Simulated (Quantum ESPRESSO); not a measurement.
# Angle-resolved view of the (101) face of In (6-atom slab)

Wanted: the bands by layer, the work function or ionisation potential, and valence spectra of the (101) face of In (6-atom slab). Spin–orbit coupling is left out of the bands unless a step names it.

Program: Quantum ESPRESSO 7.5. Level of theory: DFT, PBEsol, plane waves, ultrasoft GBRV pseudopotentials, scalar-relativistic. Results are calculated unless marked as measured.

### Step 1. Set-up

The cell holds 6 atoms: 6 In. Cell: a = 3.377 Å, b = 5.920 Å, c = 29.584 Å, α = 90.0°, β = 90.0°, γ = 151.2°. It derives from In. How the cell was made: stoichiometric; both faces alike. Regions: L1, 1 atom (1 In); L2, 1 atom (1 In); L3, 1 atom (1 In); rest, 3 atoms (3 In). Vacuum lies along c.

### Step 2. Relaxing the atoms

Levels and vacuum steps follow bond lengths, so the atoms are relaxed first. 2 atoms are held to stand for the bulk.

relax.in

```
&control
  calculation = 'relax'
  prefix = 'pes'
  outdir = './tmp'
  pseudo_dir = './pp'
  tprnfor = .true.
  nstep = 45
  forc_conv_thr = 0.00117
/
&system
  ibrav = 0
  nat = 6
  ntyp = 1
  ecutwfc = 40.0
  ecutrho = 200.0
  occupations = 'smearing'
  nbnd = 47
  smearing = 'fd'
  degauss = 0.00367
/
&electrons
  conv_thr = 3.6e-08
  mixing_beta = 0.3
  electron_maxstep = 120
  mixing_mode = 'local-TF'
/
&ions
/
ATOMIC_SPECIES
In 114.8180 in_pbesol_v1.4.uspp.F.UPF
CELL_PARAMETERS angstrom
 3.376906444 0.000000000 0.000000000
 -5.188976690 2.849543570 0.000000000
 0.000000000 0.000000000 29.584404691
ATOMIC_POSITIONS crystal
In 0.000000000 0.313339263 0.729587258
In 0.000000000 0.011769938 0.637752355
In 0.000000000 0.710200613 0.545917452 0 0 0
In 0.000000000 0.408631288 0.454082548 0 0 0
In 0.000000000 0.107061963 0.362247645
In 0.000000000 0.805492638 0.270412742
K_POINTS automatic
18 18 1 0 0 0
```

Command:

```bash
> OMP_NUM_THREADS=1 mpirun -n 4 pw.x -nk 4 -in relax.in > relax.out
```

Log:

```text
Program PWSCF v.7.5 starts

     This program is part of the open-source Quantum ESPRESSO suite
     for quantum simulation of materials; please cite
         "P. Giannozzi et al., J. Phys.:Condens. Matter 21 395502 (2009);
         "P. Giannozzi et al., J. Phys.:Condens. Matter 29 465901 (2017);
         "P. Giannozzi et al., J. Chem. Phys. 152 154105 (2020);
          URL
     in publications or presentations arising from this work. More details at

     Parallel version (MPI & OpenMP), running on       4 processor cores
     Number of MPI processes:                 4
     Threads/MPI process:                     1

     MPI processes distributed on     1 nodes
     263415 MiB available memory on the printing compute node when the environment starts

     Current dimensions of program PWSCF are:
     Max number of different atomic species (ntypx) = 10
     Max number of k-points (npk) =  40000
     Max angular momentum in pseudopotentials (lmaxx) =  4

     K-points division:     npool     =       4
     Subspace diagonalization in iterative solution of the eigenvalue problem:
     a serial algorithm will be used

     G-vector sticks info
     --------------------
     sticks:   dense  smooth     PW     G-vecs:    dense   smooth      PW
     Sum         553     435    165                91903    65723   15801

     Using Slab Decomposition

     bravais-lattice index     =            0
     lattice parameter (alat)  =       6.3814  a.u.
     unit-cell volume          =    1921.1168 (a.u.)^3
     number of atoms/cell      =            6
     number of atomic types    =            1
     number of electrons       =        78.00
     number of Kohn-Sham states=           47
     kinetic-energy cutoff     =      40.0000  Ry
     charge density cutoff     =     200.0000  Ry
     scf convergence threshold =      3.6E-08
     mixing beta               =       0.3000
     number of iterations used =            8  local-TF  mixing
     energy convergence thresh.=      1.0E-04
     force convergence thresh. =      1.2E-03
     Exchange-correlation= SLA  PW   PSX  PSC
                           (   1   4  10   8   0   0   0)
     nstep                     =           45

     celldm(1)=   6.381428  celldm(2)=   0.000000  celldm(3)=   0.000000
     celldm(4)=   0.000000  celldm(5)=   0.000000  celldm(6)=   0.000000

     crystal axes: (cart. coord. in units of alat)
               a(1) = (   1.000000   0.000000   0.000000 )
               a(2) = (  -1.536607   0.843833   0.000000 )
               a(3) = (   0.000000   0.000000   8.760801 )

     reciprocal axes: (cart. coord. in units 2 pi/alat)
               b(1) = (  1.000000  1.820985 -0.000000 )
               b(2) = (  0.000000  1.185069  0.000000 )
               b(3) = (  0.000000 -0.000000  0.114145 )

[...]
Gradient error          =      1.9E-03 Ry/Bohr

     number of scf cycles    =   5
     number of bfgs steps    =   4

     energy             old  =    -799.0663336503 Ry
     energy             new  =    -799.0663601092 Ry

     CASE: energy            _new < energy            _old

     new trust radius        =       0.0077060256 bohr
     new conv_thr            =       0.0000000004 Ry

ATOMIC_POSITIONS (crystal)
[...]
XML data file
     NEW-OLD atomic charge density approx. for the potential

[...]
per-process dynamical memory:   335.0 Mb

     Self-consistent Calculation

[...]
total energy              =    -799.06639856 Ry
[...]
ethr =  8.89E-12,  avg # of iterations =  2.0

[...]
total energy              =    -799.06639856 Ry
     estimated scf accuracy    <          5.5E-10 Ry

     iteration # 13     ecut=    40.00 Ry     beta= 0.30
     Davidson diagonalization with overlap
     ethr =  7.06E-13,  avg # of iterations =  2.1

[...]
total cpu time spent up to now is     1557.1 secs

     End of self-consistent calculation

     Number of k-points >= 100: set verbosity='high' to print the bands.

     the Fermi energy is     3.7968 ev

!    total energy              =    -799.06639856 Ry
     estimated scf accuracy    <          2.1E-10 Ry
     smearing contrib. (-TS)   =      -0.00169862 Ry
     internal energy E=F+TS    =    -799.06469994 Ry

     The total energy is F=E-TS. E is the sum of the following terms:
     one-electron contribution =   -4537.82561719 Ry
     hartree contribution      =    2316.31157529 Ry
     xc contribution           =    -224.11708314 Ry
     ewald contribution        =    1646.56642510 Ry

     convergence has been achieved in  13 iterations

     negative rho (up, down):  9.693E-05 0.000E+00

     Forces acting on atoms (cartesian axes, Ry/au):

[...]
atom    5 type  1   force =    -0.00011340    0.00006266    0.00110298
     atom    6 type  1   force =     0.00028756   -0.00015805    0.00180870

     Total force =     0.003037     Total SCF correction =     0.000052
     Energy error            =      3.8E-05 Ry
     Gradient error          =      1.8E-03 Ry/Bohr

     number of scf cycles    =   6
     number of bfgs steps    =   5

     energy             old  =    -799.0663601092 Ry
     energy             new  =    -799.0663985590 Ry

     CASE: energy            _new < energy            _old

     new trust radius        =       0.0115590384 bohr
     new conv_thr            =       0.0000000004 Ry

ATOMIC_POSITIONS (crystal)
[...]
In               0.0000000000        0.7102006130        0.5459174520    0   0   0
In               0.0000000000        0.4086312880        0.4540825480    0   0   0
In               0.0000011588        0.1072778129        0.3625496199
In              -0.0000010609        0.8050030091        0.2709800733

     XML data file
     NEW-OLD atomic charge density approx. for the potential

     negative rho (up, down):  8.256E-05 0.000E+00

     total cpu time spent up to now is     1559.1 secs

     per-process dynamical memory:   335.0 Mb

     Self-consistent Calculation

     iteration #  1     ecut=    40.00 Ry     beta= 0.30
     Davidson diagonalization with overlap
```

Wall time 26 min (4 MPI ranks of Intel Xeon 6975P-C (Granite Rapids), shared host).

The run was cut off at the time limit before the relaxation met all its tests.

### Step 3. Self-consistent run

The self-consistent run comes first.

scf.in

```
&control
  calculation = 'scf'
  prefix = 'pes'
  outdir = './tmp'
  pseudo_dir = './pp'
  tprnfor = .true.
/
&system
  ibrav = 0
  nat = 6
  ntyp = 1
  ecutwfc = 40.0
  ecutrho = 200.0
  occupations = 'smearing'
  nbnd = 49
  smearing = 'fd'
  degauss = 0.00367
/
&electrons
  conv_thr = 3.6e-08
  mixing_beta = 0.3
  electron_maxstep = 120
  mixing_mode = 'local-TF'
/
ATOMIC_SPECIES
In 114.8180 in_pbesol_v1.4.uspp.F.UPF
CELL_PARAMETERS angstrom
 3.376906250 0.000000000 0.000000000
 -5.188977790 2.849544940 0.000000000
 0.000000000 0.000000000 29.584403690
ATOMIC_POSITIONS crystal
In 0.000001800 0.313650000 0.729223740
In 0.000002300 0.011631830 0.637559650
In 0.000000000 0.710200610 0.545917450
In 0.000000000 0.408631290 0.454082550
In 0.000000720 0.107199720 0.362440120
In -0.000000670 0.805182620 0.270776460
K_POINTS automatic
22 22 1 0 0 0
```

Command:

```bash
> OMP_NUM_THREADS=1 mpirun -n 4 pw.x -nk 4 -in scf.in > scf.out
```

Log:

```text
[banner, memory and clock lines left out]
Program PWSCF v.7.5 starts

          URL

     G-vector sticks info

     bravais-lattice index     =            0
     lattice parameter (alat)  =       6.3814  a.u.
     unit-cell volume          =    1921.1175 (a.u.)^3
     number of atoms/cell      =            6
     number of atomic types    =            1
     number of electrons       =        78.00
     number of Kohn-Sham states=           49
     kinetic-energy cutoff     =      40.0000  Ry
     charge density cutoff     =     200.0000  Ry
     scf convergence threshold =      3.6E-08
     mixing beta               =       0.3000
     number of iterations used =            8  local-TF  mixing
     Exchange-correlation= SLA  PW   PSX  PSC
                           (   1   4  10   8   0   0   0)

     celldm(1)=   6.381428  celldm(2)=   0.000000  celldm(3)=   0.000000
     celldm(4)=   0.000000  celldm(5)=   0.000000  celldm(6)=   0.000000

     crystal axes: (cart. coord. in units of alat)
               a(1) = (   1.000000   0.000000   0.000000 )
               a(2) = (  -1.536607   0.843833   0.000000 )
               a(3) = (   0.000000   0.000000   8.760801 )

     reciprocal axes: (cart. coord. in units 2 pi/alat)
               b(1) = (  1.000000  1.820985 -0.000000 )
               b(2) = (  0.000000  1.185069  0.000000 )
               b(3) = (  0.000000 -0.000000  0.114145 )

     PseudoPot. # 1 for In read from file:
     ./pp/in_pbesol_v1.4.uspp.F.UPF
     Pseudo is Ultrasoft + core correction, Zval = 13.0
     Generated by new atomic code, or converted to UPF format
     Using radial grid of  889 points,  6 beta functions with:
                l(1) =   0
                l(2) =   0
                l(3) =   1
                l(4) =   1
                l(5) =   2
                l(6) =   2
     Q(r) pseudized with  6 coefficients,  rinner =    1.400   1.400   1.400
                                                       1.400   1.400

     atomic species   valence    mass     pseudopotential
     In               13.00   114.81800     In( 1.00)

     No symmetry found

   Cartesian axes

     site n.     atom                  positions (alat units)
         1        In     tau(   1) = (  -0.4819550   0.2646682   6.3885841  )
         2        In     tau(   2) = (  -0.0178713   0.0098153   5.5855332  )
         3        In     tau(   3) = (  -1.0912992   0.5992907   4.7826741  )
         4        In     tau(   4) = (  -0.6279057   0.3448166   3.9781269  )
         5        In     tau(   5) = (  -0.1647231   0.0904587   3.1752658  )
         6        In     tau(   6) = (  -1.2372499   0.6794397   2.3722187  )

     number of k points=   244  Fermi-Dirac smearing, width (Ry)=  0.0037

     Number of k-points >= 100: set verbosity='high' to print them.

     Dense  grid:    91903 G-vectors     FFT dimensions: (  30,  54, 256)

     Smooth grid:    65723 G-vectors     FFT dimensions: (  25,  45, 225)

     Initial potential from superposition of free atoms

     starting charge      69.0000, renormalised to      78.0000

     negative rho (up, down):  5.976E-04 0.000E+00
     Starting wfcs are   54 randomized atomic wfcs

     per-process dynamical memory:   468.2 Mb

     Self-consistent Calculation

     iteration #  1     ecut=    40.00 Ry     beta= 0.30
     Davidson diagonalization with overlap
     ethr =  1.00E-02,  avg # of iterations =  6.9

     negative rho (up, down):  1.913E-02 0.000E+00

     total energy              =    -802.01160652 Ry
     estimated scf accuracy    <      40.43859465 Ry

     iteration #  2     ecut=    40.00 Ry     beta= 0.30
     Davidson diagonalization with overlap
     ethr =  1.00E-02,  avg # of iterations =  1.4

     negative rho (up, down):  4.128E-02 0.000E+00

     total energy              =    -798.86299548 Ry
     estimated scf accuracy    <      12.13491700 Ry

     iteration #  3     ecut=    40.00 Ry     beta= 0.30
     Davidson diagonalization with overlap
     ethr =  1.00E-02,  avg # of iterations =  2.0

     negative rho (up, down):  3.497E-02 0.000E+00

     total energy              =    -798.77539488 Ry
     estimated scf accuracy    <       2.00904301 Ry

     iteration #  4     ecut=    40.00 Ry     beta= 0.30
     Davidson diagonalization with overlap
     ethr =  2.58E-03,  avg # of iterations =  2.8

     negative rho (up, down):  6.152E-03 0.000E+00

     total energy              =    -799.06061049 Ry
     estimated scf accuracy    <       0.15275719 Ry

     iteration #  5     ecut=    40.00 Ry     beta= 0.30
     Davidson diagonalization with overlap
     c_bands:  2 eigenvalues not converged
     ethr =  1.96E-04,  avg # of iterations =  8.6

     negative rho (up, down):  1.750E-03 0.000E+00

     total energy              =    -799.05917484 Ry
     estimated scf accuracy    <       0.05002704 Ry

     iteration #  6     ecut=    40.00 Ry     beta= 0.30
     Davidson diagonalization with overlap
     ethr =  6.41E-05,  avg # of iterations =  2.3

     negative rho (up, down):  1.731E-06 0.000E+00

     total energy              =    -799.06650882 Ry
     estimated scf accuracy    <       0.00172336 Ry

     iteration #  7     ecut=    40.00 Ry     beta= 0.30
     Davidson diagonalization with overlap
     ethr =  2.21E-06,  avg # of iterations =  8.2

     negative rho (up, down):  1.429E-04 0.000E+00

     total energy              =    -799.06633930 Ry
     estimated scf accuracy    <       0.00203661 Ry

     iteration #  8     ecut=    40.00 Ry     beta= 0.30
     Davidson diagonalization with overlap
     ethr =  2.21E-06,  avg # of iterations =  3.3

     negative rho (up, down):  2.912E-05 0.000E+00

     total energy              =    -799.06637711 Ry
     estimated scf accuracy    <       0.00123314 Ry

     iteration #  9     ecut=    40.00 Ry     beta= 0.30
     Davidson diagonalization with overlap
     ethr =  1.58E-06,  avg # of iterations =  1.0

     negative rho (up, down):  2.094E-07 0.000E+00

     total energy              =    -799.06638164 Ry
     estimated scf accuracy    <       0.00108126 Ry

     iteration # 10     ecut=    40.00 Ry     beta= 0.30
     Davidson diagonalization with overlap
     ethr =  1.39E-06,  avg # of iterations =  1.0

     negative rho (up, down):  6.591E-04 0.000E+00

     total energy              =    -799.06630959 Ry
     estimated scf accuracy    <       0.00080634 Ry

     iteration # 11     ecut=    40.00 Ry     beta= 0.30
     Davidson diagonalization with overlap
     ethr =  1.03E-06,  avg # of iterations =  3.4

     negative rho (up, down):  5.531E-04 0.000E+00

     total energy              =    -799.06638238 Ry
     estimated scf accuracy    <       0.00014154 Ry

     iteration # 12     ecut=    40.00 Ry     beta= 0.30
     Davidson diagonalization with overlap
     ethr =  1.81E-07,  avg # of iterations =  3.9

     negative rho (up, down):  9.776E-04 0.000E+00

     total energy              =    -799.06640085 Ry
     estimated scf accuracy    <       0.00003744 Ry

     iteration # 13     ecut=    40.00 Ry     beta= 0.30
     Davidson diagonalization with overlap
     ethr =  4.80E-08,  avg # of iterations =  2.5

     negative rho (up, down):  3.236E-04 0.000E+00

     total energy              =    -799.06639269 Ry
     estimated scf accuracy    <       0.00001620 Ry

     iteration # 14     ecut=    40.00 Ry     beta= 0.30
     Davidson diagonalization with overlap
     ethr =  2.08E-08,  avg # of iterations =  3.4

     negative rho (up, down):  3.326E-04 0.000E+00

     total energy              =    -799.06639488 Ry
     estimated scf accuracy    <       0.00000091 Ry

     iteration # 15     ecut=    40.00 Ry     beta= 0.30
     Davidson diagonalization with overlap
     ethr =  1.17E-09,  avg # of iterations =  2.3

     negative rho (up, down):  1.502E-04 0.000E+00

     total energy              =    -799.06639416 Ry
     estimated scf accuracy    <       0.00000081 Ry

     iteration # 16     ecut=    40.00 Ry     beta= 0.30
     Davidson diagonalization with overlap
     ethr =  1.04E-09,  avg # of iterations =  2.4

     negative rho (up, down):  9.676E-05 0.000E+00

     End of self-consistent calculation

     Number of k-points >= 100: set verbosity='high' to print the bands.

     the Fermi energy is     3.7981 ev

!    total energy              =    -799.06639426 Ry
     estimated scf accuracy    <       0.00000003 Ry
     smearing contrib. (-TS)   =      -0.00168363 Ry
     internal energy E=F+TS    =    -799.06471064 Ry

     The total energy is F=E-TS. E is the sum of the following terms:
     one-electron contribution =   -4537.80939463 Ry
     hartree contribution      =    2316.29629042 Ry
     xc contribution           =    -224.11711369 Ry
     ewald contribution        =    1646.56550726 Ry

     convergence has been achieved in  16 iterations

     negative rho (up, down):  9.676E-05 0.000E+00

     Forces acting on atoms (cartesian axes, Ry/au):

     atom    1 type  1   force =    -0.00026478    0.00014528   -0.00149940
     atom    2 type  1   force =     0.00009596   -0.00005258   -0.00106026
     atom    3 type  1   force =    -0.00012635    0.00006913    0.00155978
     atom    4 type  1   force =     0.00012392   -0.00006851   -0.00156036
     atom    5 type  1   force =    -0.00009397    0.00005194    0.00106036
     atom    6 type  1   force =     0.00026523   -0.00014526    0.00149988

     Total force =     0.003444     Total SCF correction =     0.000949
     SCF correction compared to forces is large: reduce conv_thr to get better values

     XML data file, charge density, pseudopotentials, collected wavefunctions

                                        0.00s GPU  (    4786 calls)
```

It took 9.5 min on 4 MPI ranks.

Numbers from this step:

* free energy: -10871.8521 eV
* Fermi energy: 3.798 eV

### Step 4. Planar potential and vacuum level

pp.x writes the bare plus Hartree potential and average.x takes its planar mean, whose flat part in the vacuum is the vacuum level.

pp.in

```
&inputpp
  prefix = 'pes'
  outdir = './tmp'
  filplot = 'v.dat'
  plot_num = 11
/
```

average.in

```
1
v.dat
1.0
400
3
3.779
```

Command:

```bash
> OMP_NUM_THREADS=1 pp.x -in pp.in > pp.out
> OMP_NUM_THREADS=1 average.x < average.in > average.out
```

Log:

```text
[banner, memory and clock lines left out]
Program POST-PROC v.7.5 starts

          URL

     ./tmp/pes.save/

     IMPORTANT: XC functional enforced from input :
     Exchange-correlation= PBESOL
                           (   1   4  10   8   0   0   0)
     Any further DFT definition will be discarded
     Please, verify this is what you really want

     G-vector sticks info

     negative rho (up, down):  9.676E-05 0.000E+00

     Calling punch_plot, plot_num =  11
     Writing data to file  v.dat
     Message from routine chdens:
     namelist plot not found or invalid, exiting
```

Elapsed: 2.9 s, on 1 MPI rank.

This step gave:

```yaml
work_function_upper_face: 3.951 eV
work_function_lower_face: 3.951 eV
```

The planar mean, electrostatic potential oscillates, so the rows of the table below give means over windows of 2.7 Å about each position, cut where the curve ends. Its maxima inside the range that stand out by 2 % of the span (Å: eV): 9.4: 1.10, 12.1: 1.17, 14.8: 1.19, 17.5: 1.17, 20.2: 1.10. Its minima: 8.0: -15.4, 10.7: -15.5, 13.5: -15.5, 16.1: -15.5, 18.9: -15.5, 21.6: -15.4.

From the Fermi level. The planar mean, electrostatic potential by z; means over each step:

```
z (Å)  planar mean, electrostatic potential (eV)
 1.35                                       3.95
 4.05                                       3.94
 6.75                                      -2.02
 9.45                                      -6.48
12.15                                      -6.44
14.85                                      -6.40
17.55                                      -6.44
20.25                                      -6.48
22.95                                      -1.19
25.65                                       3.94
28.35                                       3.95
```

[end of part 1 of 4]

[Logs are printed without paths, hosts, clocks, repeated set-up lines and the standing remarks that a program may print on its own settings, such as how far it seeks lower states.]

[Hosts, paths, dates, database ids (printed as entryN), source tags and the programs' standing remarks are cut or masked in the printed files.]

[Maps of the electrostatic potential energy from the unnamed code leave out the sawtooth potential of an applied field or a dipole correction, so their vacuum need not be flat; work functions include it.]
